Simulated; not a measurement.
**Optical response of a layer of PdS2 (model structure)**

Aim: how much light one layer of PdS2 (model structure) absorbs, and at which energies. The cell was made here by substitution or stacking, whether or not such a phase is known.

Calculated with an electronic-structure code; DFT, PBE, plane-wave PAW, default files, scalar-relativistic, independent-particle optical response without local fields.

Report form: the programs' logs are mostly left out.

## 1. The structure

The cell holds 3 atoms: 1 Pd and 2 S. Its edges and angles: a = 3.447 Å, b = 3.447 Å, c = 28.711 Å, α = 90.0°, β = 90.0°, γ = 60.0°. All Ni replaced by Pd in a single layer of NiS2. Vacuum lies along c. The height across the vacuum is the one that the program set for its solve, not the one typed.

## 2. Relaxation

Spectra hang on bond lengths, so the cell is first brought to its minimum.

This step: DFT, PBE, plane-wave PAW, default files, scalar-relativistic, relaxation.

input.yaml

```yaml
crystal:
  lattice:
    - [3.44739894, 0.0, 0.0]
    - [1.72369946, 2.98553506, 0.0]
    - [0.0, 0.0, 18.36015207]
  atoms:
    - { symbol: Pd, position: [0.33333333, 0.33333333, 0.5] }
    - { symbol: S, position: [0.0, 0.0, 0.56687165] }
    - { symbol: S, position: [0.66666667, 0.66666667, 0.43312835] }
  periodic: [true, true, false]
kpoints:
  mp_grid: { grid: [9, 9, 1] }
scf:
  occupations: { method: fermi_dirac, width: 0.05 }
hamiltonian:
  xc: pbe
  pseudopotentials: { kind: paw }
output:
  forces: true
  stress: true
relax:
  f_tol: 0.02
  max_steps: 50
  cell: {}
```

On the command line:

```sh
> dft run input.yaml --threads 4 --pin off --max-ram 8192MiB --backend cpu --events-out ev --progress --plain --runs-dir out
```

Wall time 2.1 s (4 threads of AMD EPYC 9R45, shared host); peak memory 0.61 GiB.

With the open boundary the program solves in a cell lengthened to 28.7 Å along the normal; volumes below are of that cell.

The steps of the relaxation:

```csv
step,energy less that of the first step (eV),largest force component (eV/Å),volume (Å³)
1,0.0000,0.8924,295.50
2,-0.1113,0.0824,307.47
3,-0.1177,0.0160,313.10
4,-0.1178,0.0007,313.77
5*,-0.1183,0.0004,313.77
```

Relaxation steps marked * repeat the geometry before them on a plane-wave basis chosen anew for their cell, so energy and pressure can jump there.

Forces are held to the 12 operations that the run works with; a distortion that breaks them can't arise in this run.

```csv
cell as run,before,after,change
a (Å),3.447,3.552,+3.0 %
b (Å),3.447,3.552,+3.0 %
```

The atoms that moved most (Å, along periodic axes as changes of fractional coordinates times the final cell, across vacuum about the mean position):

```csv
atom,dx,dy,dz,length
S2,0.000,0.000,0.013,0.013
S3,0.000,0.000,-0.013,0.013
```

Final coordinates:

```
Pd S
1.0
     3.55235    0.00000    0.00000
     1.77617    3.07642    0.00000
     0.00000    0.00000   28.71109
Pd S
1 2
Direct
  0.33333 0.33333 0.31974
  0.00000 0.00000 0.36295
  0.66667 0.66667 0.27653
```

The relaxation ends with a largest force component of 3.8e-4 eV/Å.

## 3. Ground state and bands

First the ground state: is it a metal or has it a gap?

This step: DFT, PBE, plane-wave PAW, default files, scalar-relativistic, ground state.

The cell differs from the one that the last finished run ended in (c 28.711 → 17.480 Å).

input.yaml

```yaml
crystal:
  lattice:
    - [3.5523495033, 5.9e-09, 0.0]
    - [1.7761747465, 3.076424916, 0.0]
    - [0.0, 0.0, 17.48]
  atoms:
    - { symbol: Pd, position: [0.3333333333, 0.3333333333, 0.5] }
    - { symbol: S, position: [0.0, 0.0, 0.5709787836] }
    - { symbol: S, position: [0.6666666667, 0.6666666667, 0.4290212164] }
kpoints:
  mp_grid: { grid: [9, 9, 1] }
  band_path:
    path:
      - [0.0, 0.0, 0.0]
      - [0.0, -0.5, 0.0]
      - [0.33333333, -0.33333333, 0.0]
      - [0.0, 0.0, 0.0]
    npoints: 20
scf:
  occupations: { method: fermi_dirac, width: 0.05 }
  n_extra_bands: 7
hamiltonian:
  xc: pbe
  pseudopotentials: { kind: paw }
output:
  forces: true
  stress: true
  populations: true
  write_bands: true
```

It took 0.86 s on 4 threads; peak memory 0.5 GiB; 2.9 s of CPU time.

Numbers from this step:

| Quantity | Value |
| --- | --- |
| free energy | -8777.5104 eV |
| Fermi energy | -1.296 eV |
| gap by band count | 1.250 eV |
| electrons | 30 |
| symmetry operations | 12 |
| gap on the path | 1.246 eV |
| least direct gap on the path | 1.354 eV |

There is a gap, 1.25 eV on the path, so no carriers' term is needed.

The electronic bands at the labelled points (eV, zero at the Fermi level; v1 is the highest filled band, c1 the lowest empty one):

```csv
point,v4,v3,v2,v1,c1,c2,c3,c4
Γ,-1.53,-1.15,-0.64,-0.64,1.94,1.94,4.98,5.34
halfway,-2.45,-1.27,-1.01,-0.81,0.62,1.61,5.90,6.21
M,-3.00,-2.32,-2.30,-1.87,1.46,1.74,5.63,6.41
halfway,-3.02,-2.89,-1.75,-1.61,1.10,1.33,6.43,7.42
K,-3.20,-2.66,-1.66,-1.66,0.96,0.96,7.16,8.39
halfway,-2.61,-1.46,-1.39,-0.67,0.98,1.01,6.37,6.38
Γ,-1.53,-1.15,-0.64,-0.64,1.94,1.94,4.98,5.34
```

## 4. Spectrum

With the density converged, the vertical transitions are summed over the zone.

This step: DFT, PBE, plane-wave PAW, default files, scalar-relativistic, independent-particle optical response without local fields.

input.yaml, the sections that differ from step 3:

```yaml
kpoints:
  mp_grid: { grid: [9, 9, 1] }
scf:
  occupations: { method: fixed }
output:
  optics:
    e_range: [0, 10]
    de: 0.05
    sigma: 0.1
    nscf_kmesh: { grid: [15, 15, 1] }
    bands: { spectra_wanted_up_to: 10 }
# crystal, hamiltonian: as in step 3
```

Wall time 5.2 s (4 threads); peak memory 0.94 GiB; 19 s of CPU time.

Read-outs, printed or worked out from the files:

```
static polarisability along x                         : 9.257 Å
onset (0.5 % absorbance, or the direct gap if higher) : 1.403 eV
strongest absorbance peak                             : 1.716 eV
peak absorbance                                       : 19.15 %
least direct gap on the mesh                          : 1.403 eV
bands summed                                          : 35
spectra valid up to                                   : 13.99 eV
program's estimate of the k-sum error in Im epsilon   : 0.12 %
electrons in the f-sum                                : 15.18
```

The absorbance of the free sheet, E ∥ x or y has structure finer than the step of the table below, so its rows give means over 0.5 eV, whole bins alone (the curve runs from 0 to 10 eV). Peaks (eV: height): 1.70: 19.1, 2.45: 16.4, 3.30: 12.8, 4.85: 5.89, 5.55: 4.98, 7.75: 11.2, 8.50: 13.7.

Absorbance of the free sheet, E ∥ x or y against photon energy; means over each step:

```csv
photon energy (eV),"absorbance of the free sheet, E ∥ x or y (%)"
0.5,0
1.0,0.0758
1.5,12.7
2.0,14.4
2.5,14.3
3.0,10.1
3.5,9.16
4.0,4.72
4.5,3.57
5.0,3.79
5.5,4.39
6.0,2.89
6.5,3.73
7.0,5.11
7.5,7.80
8.0,9.41
8.5,12.7
9.0,10.0
9.5,5.98
```

The Im polarisability per area, E ∥ x or y has structure finer than the step of the table below, so its rows give means over 0.5 eV, whole bins alone (the curve runs from 0 to 10 eV). Peaks (eV: height): 1.65: 22.2, 2.40: 12.9.

Im polarisability per area, E ∥ x or y against photon energy; means over each step:

photon energy (eV), Im polarisability per area, E ∥ x or y (Å) and a bar:
```
      0.5        0.0 
      1.0        0.1 
      1.5       15.3 ##############################
      2.0       13.6 ###########################
      2.5       10.7 #####################
      3.0        5.9 ############
      3.5        4.6 #########
      4.0        2.0 ####
      4.5        1.3 ###
      5.0        1.3 ##
      5.5        1.3 ###
      6.0        0.8 ##
      6.5        0.9 ##
      7.0        1.2 ##
      7.5        1.8 ###
      8.0        2.0 ####
      8.5        2.7 #####
      9.0        2.0 ####
      9.5        1.1 ##
```

Re polarisability per area, E ∥ x or y against photon energy:

```csv
photon energy (eV),"Re polarisability per area, E ∥ x or y (Å)"
0.00,9.26
0.25,9.41
0.50,9.89
0.75,10.9
1.00,13.0
1.25,20.0
1.50,18.5
1.75,4.23
2.00,-1.49
2.25,1.69
2.50,-2.65
2.75,-4.07
3.00,-2.44
3.25,-1.94
3.50,-3.95
3.75,-3.08
4.00,-2.72
4.25,-1.90
4.50,-0.924
4.75,-0.581
5.00,-1.22
5.25,-0.154
5.50,-0.272
5.75,-0.517
6.00,-0.305
6.25,0.536
6.50,0.263
6.75,0.712
7.00,0.763
7.25,0.931
7.50,1.12
7.75,0.770
8.00,0.471
8.25,0.759
8.50,0.0989
8.75,-0.660
9.00,-1.03
9.25,-0.932
9.50,-0.451
9.75,7.0e-4
10.00,0.0843
```

## 5. Static response with local fields

A static field by perturbation theory: the induced potential is included, and the Born charges come with it.

This step: DFT, PBE, plane-wave PAW, default files, scalar-relativistic, static field response by perturbation theory with local fields.

input.yaml, the sections that differ from step 4:

```yaml
crystal:
  lattice:
    - [3.5523495033, 5.9e-09, 0.0]
    - [1.7761747465, 3.076424916, 0.0]
    - [0.0, 0.0, 17.48]
  atoms:
    - { symbol: Pd, position: [0.3333333333, 0.3333333333, 0.5] }
    - { symbol: S, position: [0.0, 0.0, 0.5709787836] }
    - { symbol: S, position: [0.6666666667, 0.6666666667, 0.4290212164] }
  periodic: [true, true, false]
dielectric: {}
# kpoints, scf, hamiltonian: as in step 4
# output: removed
```

Wall time 13 s (4 threads); peak memory 1.2 GiB; 46 s of CPU time.

Read-outs, printed or worked out from the files:

- static polarisability along x: 8.335 Å

Polarisability per area with local fields (Å):

```
8.33 0.00 0.00
0.00 8.33 0.00
0.00 0.00 0.36
```

Diagonal elements. Born, by row:

```csv
atom,Z*xx (e),Z*yy (e),Z*zz (e)
Pd1,3.04,3.04,0.013
S2,-1.52,-1.52,-0.006
S3,-1.52,-1.52,-0.006
```

The principal values of the polarisability per area with local fields are 0.36, 8.33 and 8.33 Å.

## 6. Results

| Property | Result |
| --- | --- |
| gap on the path | 1.25 eV |
| least direct gap on the path | 1.35 eV |
| static polarisability along x | 9.26 Å |
| onset (0.5 % absorbance, or the direct gap if higher) | 1.40 eV |
| strongest absorbance peak | 1.72 eV |
| peak absorbance | 19.1 % |
| static polarisability along x (static response with local fields) | 8.33 Å |

At this level (PBE, independent particles) the PdS2 sheet has a static in-plane polarisability of 9.26 Å (8.33 Å with local fields) and absorbs 12.0 % of green light at normal incidence. The gap is indirect (1.25 eV), so absorption without phonons can begin only at the direct gap of 1.35 eV. Lines 0.1 eV wide carry a tail of absorption under the direct gap, past the threshold already at 1.22 eV. In the base run the highest peak of the absorbance is 19.1 % of normally incident light, at 1.72 eV (E ∥ x, up to 10 eV). With local fields and the functional's kernel the static response is 8.33 against 9.26 for independent particles (-10 %). In the base spectrum excitons and phonon-assisted transitions are missing, and so are local fields; PBE gaps are as a rule too small, which pulls the onset down and the polarisability up. In the base run ε includes the program's bounded estimate of what the bands above those summed add. In the base run the cell is 17.5 Å high, and the in-plane polarisability is (ε − 1) times that height over 4π; a run in another cell uses its own height.

[Logs are printed without paths, hosts, clocks, repeated set-up lines and the standing remarks that a program may print on its own settings, such as how far it seeks lower states.]

[Hosts, paths, dates, database ids (printed as entryN), source tags and the programs' standing remarks are cut or masked in the printed files.]
